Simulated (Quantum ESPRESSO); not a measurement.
```xyz
3
Lattice="3.543 0.000 0.000 -1.772 3.068 0.000 0.000 0.000 17.288" Properties=species:S:1:pos:R:3 subject="Monolayer T-PtS2: surface electronic structure" method="DFT, PBEsol, plane waves, ultrasoft GBRV pseudopotentials, scalar-relativistic (and 1 further level or step)" program="Quantum ESPRESSO 7.5" settings_of_one_run="cutoff 544.2 eV, 12×12×1 k-mesh, fd occupations, smearing width 0.02 eV, gbrv-pbesol-1.5, 22 bands, spectral half width 0.1 eV, supercell matrix ([1, 0, 0], [0, 1, 0], [0, 0, 1]), primitive lattice ([3.5432, 0.0, 0.0], [-1.7716, 3.0685, 0.0], [0.0, 0.0, 17.287617]) Å, weights of the smooth orbitals' plane-wave coefficients, renormalised" notes="Spin–orbit coupling is left out, which matters for the heavy atoms here. The affinity uses the Kohn–Sham gap, which is too small, so the true affinity is lower and the true ionisation potential usually higher." ionisation_potential="6.34 eV" electron_affinity_kohn_sham="4.57 eV"
S     0.000    2.046    9.851
Pt    0.000    0.000    8.644
S     1.772    1.023    7.436
```

Measured cost of this study's runs, whether or not they are used above (PtS2, 3 atoms, cutoff 544.2 eV), on shared hosts:

| program | run | level | k-mesh | hardware | wall time |
| --- | --- | --- | --- | --- | --- |
| Quantum ESPRESSO's pw.x | SCF | PBEsol | 12×12×6 | 4 MPI ranks of Intel Xeon 6975P-C (Granite Rapids) | 9.7 s |
| Quantum ESPRESSO's pw.x | states at fixed density | PBEsol | 12×12×8 | 4 MPI ranks of Intel Xeon 6975P-C (Granite Rapids) | 12 s |
| Quantum ESPRESSO's projwfc.x | projections | PBEsol | 12×12×6 | 4 MPI ranks of Intel Xeon 6975P-C (Granite Rapids) | 1.4 s |
| Quantum ESPRESSO's pw.x | SCF | PBEsol | 12×12×1 | 4 MPI ranks of Intel Xeon 6975P-C (Granite Rapids) | 14 s |
| Quantum ESPRESSO's pp.x and average.x | post-processing | PBEsol | 12×12×1 | 1 thread of Intel Xeon 6975P-C (Granite Rapids) | 2.6 s |
| Quantum ESPRESSO's pw.x | bands at fixed density | PBEsol | – | 4 MPI ranks of Intel Xeon 6975P-C (Granite Rapids) | 17 s |
| Quantum ESPRESSO's pw.x | SCF (altered settings) | PBEsol | 12×12×1 | 4 MPI ranks of Intel Xeon 6975P-C (Granite Rapids) | 14 s |
| Quantum ESPRESSO's pp.x and average.x | post-processing (altered settings) | PBEsol | 12×12×1 | 1 thread of Intel Xeon 6975P-C (Granite Rapids) | 2.6 s |
| Quantum ESPRESSO's pw.x | relaxation of atoms | PBEsol+D3(BJ) | 6×6×1 | 4 MPI ranks of Intel Xeon Platinum 8488C (Sapphire Rapids) | 39 s |

Each time is that of one step. Some steps read the files of earlier runs, which need not all be listed here.

[Logs are printed without paths, hosts, clocks, repeated set-up lines and the standing remarks that a program may print on its own settings, such as how far it seeks lower states.]

[Hosts, paths, dates, database ids (printed as entryN), source tags and the programs' standing remarks are cut or masked in the printed files.]

[Maps of the electrostatic potential energy from the unnamed code leave out the sawtooth potential of an applied field or a dipole correction, so their vacuum need not be flat; work functions include it.]
